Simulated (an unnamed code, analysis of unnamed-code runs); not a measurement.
**Reproducing a measured local vibrational mode: Na-H pair in ZnO**

How near does this set-up come to the measured local vibrational mode? Subject: Na-H pair in ZnO. Set-up: PBE, 72-site cell, PBE lattice, 420 eV, k: the single point 1/4 1/4 1/4. The model is a cell of 72 host atoms with Na put on another atom's site and H put in between. The frequencies come from force constants among the defect atom and its neighbours, with the masses of the isotopes named. A local or semilocal functional is the cheapest first rung.

Measured beforehand: O-H stretch, 1H: 3304 cm⁻¹ at 9 K, by FTIR absorption (“Critical increase in Na-doping facilitates acceptor band movements that yields ~180 meV shallow hole conduction in ZnO bulk crystals”, 2017, pmc:5341155). The runs below try to reproduce this.

Main program and level: unnamed code; plane-wave PAW DFT, PBE; relaxation of all atoms of a defect supercell.

## 1. Starting point

The cell holds 73 atoms: 35 Zn, 36 O, 1 Na and 1 H. Cell: a = 9.839 Å, b = 9.839 Å, c = 10.587 Å, α = 90.0°, β = 90.0°, γ = 120.0°. It derives from ZnO (space group P6_3mc). Nearest the centre at fractional (0.556, 0.444, 0.642): O39 at 0.50 Å, H73 at 1.51 Å, Na38 at 1.51 Å, Zn61 at 2.21 Å, Zn29 at 2.21 Å, Zn37 at 2.21 Å, O60 at 2.86 Å, O28 at 2.86 Å.

The host's primitive cell comes from a first run (plane-wave PAW DFT, PBE; relaxation of the host's cell and atoms): vectors of 3.280, 3.280 and 5.293 Å. That is 12.33 Å³ an atom, 3.6 % over the diffraction cell's volume. The supercell is built on it.

## 2. Relaxation, charge 0

Every later number rests on the structure around the defect, so the atoms are relaxed at the host's lattice first.

Contents of relax/input.yaml:

```yaml
relax:
  f_tol: 0.01
  max_steps: 80
  random_displacement: { amplitude: 0.02, seed: 905 }
crystal:
  lattice:
    - [9.83855992, 0.0, 0.0]
    - [-4.91927996, 8.52044282, 0.0]
    - [0.0, 0.0, 10.58650211]
  atoms:
    - { symbol: Zn, position: [0.111111111, 0.222222222, 0.249983552] }
    - { symbol: Zn, position: [0.222222222, 0.111111111, -1.6448e-05] }
    - { symbol: O, position: [0.222222222, 0.111111111, 0.189521448] }
    - { symbol: O, position: [0.111111111, 0.222222222, 0.439521448] }
    - { symbol: Zn, position: [0.111111111, 0.222222222, 0.749983552] }
    - { symbol: Zn, position: [0.222222222, 0.111111111, 0.499983552] }
    - { symbol: O, position: [0.222222222, 0.111111111, 0.689521448] }
    - { symbol: O, position: [0.111111111, 0.222222222, 0.939521448] }
    - { symbol: Zn, position: [0.111111111, 0.555555556, 0.249983552] }
    - { symbol: Zn, position: [0.222222222, 0.444444444, -1.6448e-05] }
    - { symbol: O, position: [0.222222222, 0.444444444, 0.189521448] }
    - { symbol: O, position: [0.111111111, 0.555555556, 0.439521448] }
    - { symbol: Zn, position: [0.111111111, 0.555555556, 0.749983552] }
    - { symbol: Zn, position: [0.222222222, 0.444444444, 0.499983552] }
    - { symbol: O, position: [0.222222222, 0.444444444, 0.689521448] }
    - { symbol: O, position: [0.111111111, 0.555555556, 0.939521448] }
    - { symbol: Zn, position: [0.111111111, 0.888888889, 0.249983552] }
    - { symbol: Zn, position: [0.222222222, 0.777777778, -1.6448e-05] }
    - { symbol: O, position: [0.222222222, 0.777777778, 0.189521448] }
    - { symbol: O, position: [0.111111111, 0.888888889, 0.439521448] }
    - { symbol: Zn, position: [0.111111111, 0.888888889, 0.749983552] }
    - { symbol: Zn, position: [0.222222222, 0.777777778, 0.499983552] }
    - { symbol: O, position: [0.222222222, 0.777777778, 0.689521448] }
    - { symbol: O, position: [0.111111111, 0.888888889, 0.939521448] }
    - { symbol: Zn, position: [0.444444444, 0.222222222, 0.249983552] }
    - { symbol: Zn, position: [0.555555556, 0.111111111, -1.6448e-05] }
    - { symbol: O, position: [0.555555556, 0.111111111, 0.189521448] }
    - { symbol: O, position: [0.444444444, 0.222222222, 0.439521448] }
    - { symbol: Zn, position: [0.444444444, 0.222222222, 0.749983552] }
    - { symbol: Zn, position: [0.555555556, 0.111111111, 0.499983552] }
    - { symbol: O, position: [0.555555556, 0.111111111, 0.689521448] }
    - { symbol: O, position: [0.444444444, 0.222222222, 0.939521448] }
    - { symbol: Zn, position: [0.444444444, 0.555555556, 0.249983552] }
    - { symbol: Zn, position: [0.555555556, 0.444444444, -1.6448e-05] }
    - { symbol: O, position: [0.555555556, 0.444444444, 0.189521448] }
    - { symbol: O, position: [0.444444444, 0.555555556, 0.439521448] }
    - { symbol: Zn, position: [0.444444444, 0.555555556, 0.749983552] }
    - { symbol: Na, position: [0.555555556, 0.444444444, 0.499983552] }
    - { symbol: O, position: [0.555555556, 0.444444444, 0.689521448] }
    - { symbol: O, position: [0.444444444, 0.555555556, 0.939521448] }
    - { symbol: Zn, position: [0.444444444, 0.888888889, 0.249983552] }
    - { symbol: Zn, position: [0.555555556, 0.777777778, -1.6448e-05] }
    - { symbol: O, position: [0.555555556, 0.777777778, 0.189521448] }
    - { symbol: O, position: [0.444444444, 0.888888889, 0.439521448] }
    - { symbol: Zn, position: [0.444444444, 0.888888889, 0.749983552] }
    - { symbol: Zn, position: [0.555555556, 0.777777778, 0.499983552] }
    - { symbol: O, position: [0.555555556, 0.777777778, 0.689521448] }
    - { symbol: O, position: [0.444444444, 0.888888889, 0.939521448] }
    - { symbol: Zn, position: [0.777777778, 0.222222222, 0.249983552] }
    - { symbol: Zn, position: [0.888888889, 0.111111111, -1.6448e-05] }
    - { symbol: O, position: [0.888888889, 0.111111111, 0.189521448] }
    - { symbol: O, position: [0.777777778, 0.222222222, 0.439521448] }
    - { symbol: Zn, position: [0.777777778, 0.222222222, 0.749983552] }
    - { symbol: Zn, position: [0.888888889, 0.111111111, 0.499983552] }
    - { symbol: O, position: [0.888888889, 0.111111111, 0.689521448] }
    - { symbol: O, position: [0.777777778, 0.222222222, 0.939521448] }
    - { symbol: Zn, position: [0.777777778, 0.555555556, 0.249983552] }
    - { symbol: Zn, position: [0.888888889, 0.444444444, -1.6448e-05] }
    - { symbol: O, position: [0.888888889, 0.444444444, 0.189521448] }
    - { symbol: O, position: [0.777777778, 0.555555556, 0.439521448] }
    - { symbol: Zn, position: [0.777777778, 0.555555556, 0.749983552] }
    - { symbol: Zn, position: [0.888888889, 0.444444444, 0.499983552] }
    - { symbol: O, position: [0.888888889, 0.444444444, 0.689521448] }
    - { symbol: O, position: [0.777777778, 0.555555556, 0.939521448] }
    - { symbol: Zn, position: [0.777777778, 0.888888889, 0.249983552] }
    - { symbol: Zn, position: [0.888888889, 0.777777778, -1.6448e-05] }
    - { symbol: O, position: [0.888888889, 0.777777778, 0.189521448] }
    - { symbol: O, position: [0.777777778, 0.888888889, 0.439521448] }
    - { symbol: Zn, position: [0.777777778, 0.888888889, 0.749983552] }
    - { symbol: Zn, position: [0.888888889, 0.777777778, 0.499983552] }
    - { symbol: O, position: [0.888888889, 0.777777778, 0.689521448] }
    - { symbol: O, position: [0.777777778, 0.888888889, 0.939521448] }
    - { symbol: H, position: [0.555555999, 0.444444001, 0.784609448] }
basis:
  ecutwfc: 420
  xc_grid: 2
hamiltonian:
  xc: pbe
kpoints:
  mp_grid: { grid: [1, 1, 1], shift: [0.25, 0.25, 0.25] }
scf:
  occupations: { method: fermi_dirac, width: 0.01 }
  max_iter: 120
output:
  forces: true
checkpoint:
  write: "../relax.run"
  compress: false
  write_wavefunctions: true
  write_every: 100000
```

Run with:

```bash
> dft run input.yaml --threads 2 --pin off --max-ram 4710MiB --backend cpu --events-out ev --progress --plain --runs-dir out
```

Numbers of over 12 decimals in the logs are rounded to 6 here.

Output:

```text
[... repeated set-up lines and file paths are left out, and long positions are rounded to six places ...]
Engine: dft, aarch64-unknown-linux-gnu
Pseudopotentials: kind: paw
Pseudopotential: Zn, paw, valence charge 12, recommended cutoff 420 eV (normal), Zn.paw
Pseudopotential: O, paw, valence charge 6, recommended cutoff 420 eV (normal), O.paw
Pseudopotential: Na, paw, valence charge 9, recommended cutoff 420 eV (normal), Na.paw
Pseudopotential: H, paw, valence charge 1, recommended cutoff 420 eV (normal), H.paw
Functional definition: PBE
  parameter kappa = 0.804
  parameter beta = 0.066725
  exchange = pbe_x(kappa = kappa, mu = beta*pi^2/3)
  correlation = pbe_c(beta = beta)
Crystal: 73 atoms, lattice volume = 887.455 Å³
Basis set: ecut = 420 eV, 17351 PW (Γ), exchange–correlation on 144×144×144 points (8 copies of the dense FFT grid, shifted against one another)
Bands: 396, of which v1, the nominal top of the filled ones, is band 323 counted from 1 (322 counted from 0)
Symmetry: 1 space group operations
k-points: 1
Non-local potential: Zn, projectors of the file, l = 0: 2, l = 1: 2, l = 2: 3, l = 3: 1
Non-local potential: O, projectors of the file, l = 0: 2, l = 1: 2, l = 2: 1
Non-local potential: Na, projectors of the file, l = 0: 3, l = 1: 2, l = 2: 1
Non-local potential: H, projectors of the file, l = 0: 2, l = 1: 1
PAW form: soft (Blöchl's): semilocal exchange-correlation on the pseudo side does not see the compensation charge
PAW one-centre angular grid: Zn, 590 points (default); XC on 64 Gauss nodes
PAW one-centre angular grid: O, 110 points (default); XC on 64 Gauss nodes
PAW one-centre angular grid: Na, 110 points (default); XC on 64 Gauss nodes
PAW one-centre angular grid: H, 110 points (default); XC on 64 Gauss nodes
Initial density: superposition of atomic densities (neutral atoms: chi_scale 0, normalization atom), corrected by the library's trained network
Initial wavefunctions: pseudopotential atomic-orbital guess
Functional: x = pbe(κ = 0.804, μ = 0.219515), c = pbe(β = 0.066725)
SCF iter   1: F=—  HF=-138108.133754 eV  |F-HF|=—  |Δ(HF+E_count)|=         —  Δρ=2.12e-3  dr2=3.13e-2  ethr=1.77e-3  ⟨swp⟩=6.0  Hψ=1641  notcnv=0  defer=8
preconditioner: auto → Resta (q_TF=auto, 2.588 Å⁻¹)  ε∞=7.3  [insulator: Δε(μ)=1.942 eV  Ē_g=12.636 eV  σ=0.010 eV  W_gap=1.00  n_scr=242 (ndim 8)  ℏωp=31.6 eV  f_vac=0.044  D(μ)=0.00/eV (n_scr^D=0)  ε∞_Penn≈7.3]
SCF iter   2: F=—  HF=-138108.132167 eV  |F-HF|=—  |Δ(HF+E_count)|=   1.59e-3  Δρ=1.01e-3  dr2=6.64e-3  ethr=4.85e-6  ⟨swp⟩=2.0  Hψ=783  notcnv=0  defer=69
SCF iter   3: F=—  HF=-138108.133425 eV  |F-HF|=—  |Δ(HF+E_count)|=   1.26e-3  Δρ=4.23e-4  dr2=2.51e-3  ethr=1.03e-6  ⟨swp⟩=2.0  Hψ=614  notcnv=0  defer=69
SCF iter   4: F=—  HF=-138108.133501 eV  |F-HF|=—  |Δ(HF+E_count)|=   7.65e-5  Δρ=1.69e-4  dr2=3.06e-4  ethr=3.88e-7  ⟨swp⟩=2.0  Hψ=614  notcnv=0  defer=69
SCF iter   5: F=—  HF=-138108.134011 eV  |F-HF|=—  |Δ(HF+E_count)|=   5.10e-4  Δρ=8.46e-5  dr2=7.82e-5  ethr=4.74e-8  ⟨swp⟩=2.0  Hψ=650  notcnv=0  defer=69
SCF iter   6: F=—  HF=-138108.134017 eV  |F-HF|=—  |Δ(HF+E_count)|=   5.57e-6  Δρ=3.95e-5  dr2=1.40e-5  ethr=1.21e-8  ⟨swp⟩=2.0  Hψ=649  notcnv=0  defer=69
SCF iter   7: F=-138108.134015 eV  HF=-138108.134015 eV  |F-HF|=1.12e-7  |Δ(HF+E_count)|=   1.70e-6  Δρ=1.62e-5  dr2=2.15e-6  ethr=3.87e-10  ⟨swp⟩=3.0  Hψ=1482  notcnv=0
SCF 1 converged in 7 iterations: F = -138108.134015 eV  dr2 = 2.15e-6
  greatest PAW one-centre occupation: 1.001 electrons in one spin orbital (limit 2), on the Na atom at site 37 (counted from 0), in its partial waves of l = 1
relax step   1: F+E_penalty+E_count = -138108.13401526 eV  Δ(F+E_penalty+E_count) = +0.000e0 eV  max|allowed force component| = 2.735e0 eV/Å  Δτ_max = 0.0000 Å  (7 SCF iters, dr2 threshold 2.50e-6 eV, accepted)
[... the SCF cycles and remarks between the steps are left out from here to the last step ...]
relax step   2: F+E_penalty+E_count = -138109.39811455 eV  Δ(F+E_penalty+E_count) = -1.264e0 eV  max|allowed force component| = 2.065e0 eV/Å  Δτ_max = 0.1364 Å  (7 SCF iters, dr2 threshold 1.00e-4 eV, accepted)
relax step   3: F+E_penalty+E_count = -138110.07527905 eV  Δ(F+E_penalty+E_count) = -6.772e-1 eV  max|allowed force component| = 2.235e-1 eV/Å  Δτ_max = 0.1989 Å  (7 SCF iters, dr2 threshold 1.00e-4 eV, accepted)
relax step   4: F+E_penalty+E_count = -138110.10257353 eV  Δ(F+E_penalty+E_count) = -2.729e-2 eV  max|allowed force component| = 6.103e-2 eV/Å  Δτ_max = 0.0417 Å  (7 SCF iters, dr2 threshold 3.12e-6 eV, accepted)
relax step   5: F+E_penalty+E_count = -138110.10430747 eV  Δ(F+E_penalty+E_count) = -1.734e-3 eV  max|allowed force component| = 1.577e-2 eV/Å  Δτ_max = 0.0104 Å  (7 SCF iters, dr2 threshold 2.33e-7 eV, accepted)
SCF iter   1: F=—  HF=-138110.104438 eV  |F-HF|=—  |Δ(HF+E_count)|=         —  Δρ=2.85e-4  dr2=3.50e-4  ethr=4.69e-7  ⟨swp⟩=4.0  Hψ=973  notcnv=0  defer=67
SCF iter   2: F=—  HF=-138110.104317 eV  |F-HF|=—  |Δ(HF+E_count)|=   1.21e-4  Δρ=1.40e-4  dr2=8.85e-5  ethr=5.41e-8  ⟨swp⟩=3.0  Hψ=778  notcnv=0  defer=67
SCF iter   3: F=—  HF=-138110.104613 eV  |F-HF|=—  |Δ(HF+E_count)|=   2.96e-4  Δρ=3.65e-5  dr2=1.21e-5  ethr=1.37e-8  ⟨swp⟩=2.0  Hψ=652  notcnv=0  defer=67
SCF iter   4: F=—  HF=-138110.104611 eV  |F-HF|=—  |Δ(HF+E_count)|=   1.79e-6  Δρ=1.38e-5  dr2=2.27e-6  ethr=1.87e-9  ⟨swp⟩=3.0  Hψ=652  notcnv=0  defer=67
SCF iter   5: F=—  HF=-138110.104611 eV  |F-HF|=—  |Δ(HF+E_count)|=   1.58e-7  Δρ=8.53e-6  dr2=5.96e-7  ethr=3.51e-10  ⟨swp⟩=2.0  Hψ=651  notcnv=0  defer=67
SCF iter   6: F=—  HF=-138110.104611 eV  |F-HF|=—  |Δ(HF+E_count)|=   2.24e-7  Δρ=2.96e-6  dr2=1.37e-7  ethr=9.23e-11  ⟨swp⟩=3.0  Hψ=655  notcnv=0  defer=67
SCF iter   7: F=-138110.104611 eV  HF=-138110.104611 eV  |F-HF|=9.55e-9  |Δ(HF+E_count)|=   5.33e-9  Δρ=1.50e-6  dr2=3.16e-8  ethr=1.55e-11  ⟨swp⟩=5.0  Hψ=1242  notcnv=0
SCF 6 converged in 7 iterations: F = -138110.104611 eV  dr2 = 3.16e-8
relax step   6: F+E_penalty+E_count = -138110.10461086 eV  Δ(F+E_penalty+E_count) = -3.034e-4 eV  max|allowed force component| = 8.161e-3 eV/Å  Δτ_max = 0.0045 Å  (7 SCF iters, accepted)
NSCF: frozen V_eff on 1 k-points
the band table was solved once a step of the walk had ended and its energy, with any forces and stress, was formed, with the checks that follow a solve (1356 applications of the Hamiltonian). They found nothing against the state; [...]
SCF converged after 7 iterations
Free energy (F): -138110.104611 eV
Harris-Foulkes:  -138110.104611 eV  (|F-HF|=9.55e-9)
Internal energy: -138110.104611 eV  (E = F + TS)
E sigma→0 (E₀):  -138110.104611 eV
Fermi energy:    7.714479 eV
--- Per-component energies (eV) ---
  E_band       = 671.378364
  E_kinetic    = 10994.763194
  E_local      = -72838.878237  (includes V_loc(G=0)·N_el)
  E_nonlocal   = 23528.766478
  E_hartree    = 29835.931339
  E_xc         = -7464.685775
  E_vxc        = -5219.528227  (∫ρ·V_xc dr)
  E_paw        = -70078.624808  (= ΣΔE_a)
  E_vpaw       = -15465.681705  (= ΣTr[D̂ρ^β])
  E_aug_tail   = 0.073943  (compensation charges beyond the density's cutoff)
  E_ewald      = -52087.450745
  E_smearing   = -0.000000  (= −TS)
  E_closure    = 0.000000  (closes the sum)
  Σ components = -138110.104611   (vs F -138110.104611, Δ=0.00e0)
--- Forces (eV/Å), atoms counted from 1 ---
  atom   1  Zn    -0.00095940     0.00052055     0.00063875
  atom   2  Zn    -0.00218748    -0.00294644     0.00094034
  [... 25 atoms left out ...]
  atom  28  O      0.00146087     0.00278696     0.00160039
  atom  29  Zn    -0.00119568     0.00556476    -0.00014525
  [... 1 atom left out ...]
  atom  31  O      0.00178461    -0.00117131    -0.00247110
  [... 4 atoms left out ...]
  atom  36  O      0.00191733    -0.00058458     0.00291592
  atom  37  Zn    -0.00110624    -0.00039623    -0.00164880
  atom  38  Na    -0.00033542    -0.00038022    -0.00138536
  atom  39  O      0.00483812    -0.00401935     0.00638734
  [... 20 atoms left out ...]
  atom  60  O     -0.00110361     0.00037259     0.00215363
  atom  61  Zn    -0.00325864    -0.00227920    -0.00267726
  [... 11 atoms left out ...]
  atom  73  H     -0.00289505     0.00353114    -0.00816706
  max |Σ_I F_I| component: 4.42e-4 eV/Å
--- Band table (eV) ---
  k-point 0: bands = ["-42.3681", "-14.3903", "-14.3338", "-14.3331", [... 388 left out ...] "16.6234", "16.6683", "16.7872", "16.8420"]
--- Relaxed structure (6 steps of the walk, 6 accepted, 0 SCFs on fresh bases) ---
  F+E_penalty+E_count = -138110.10461086 eV   max|allowed force component| = 8.161e-3 eV/Å
  atoms:
    - { symbol: Zn, position: [0.110935, 0.222578, 0.249086] }
    - { symbol: Zn, position: [0.221666, 0.110806, 0.000132] }
    [... 25 atoms left out ...]
    - { symbol: O, position: [0.435432, 0.203988, 0.436943] }
    - { symbol: Zn, position: [0.431456, 0.196979, 0.751329] }
    [... 1 atom left out ...]
    - { symbol: O, position: [0.557298, 0.110160, 0.687669] }
    [... 4 atoms left out ...]
    - { symbol: O, position: [0.435730, 0.564157, 0.436908] }
    - { symbol: Zn, position: [0.431849, 0.568197, 0.751656] }
    - { symbol: Na, position: [0.555542, 0.444152, 0.508411] }
    - { symbol: O, position: [0.555240, 0.444424, 0.723267] }
    [... 20 atoms left out ...]
    - { symbol: O, position: [0.795700, 0.564230, 0.436999] }
    - { symbol: Zn, position: [0.802206, 0.568138, 0.751604] }
    [... 11 atoms left out ...]
    - { symbol: H, position: [0.554700, 0.443351, 0.815913] }
```

Wall time 5.2 min (2 threads of Arm Neoverse V1, shared host); peak memory 2.2 GiB; 10 min of CPU time.

(Continued in part 2 of 2.)

[Logs are printed without paths, hosts, clocks, repeated set-up lines and the standing remarks that a program may print on its own settings, such as how far it seeks lower states.]

[Hosts, paths, dates, database ids (printed as entryN), source tags and the programs' standing remarks are cut or masked in the printed files.]

[For some hosts the program warned that the k-mesh of the response run may be too coarse for force constants and the static dielectric constant; such warnings are not shown here.]
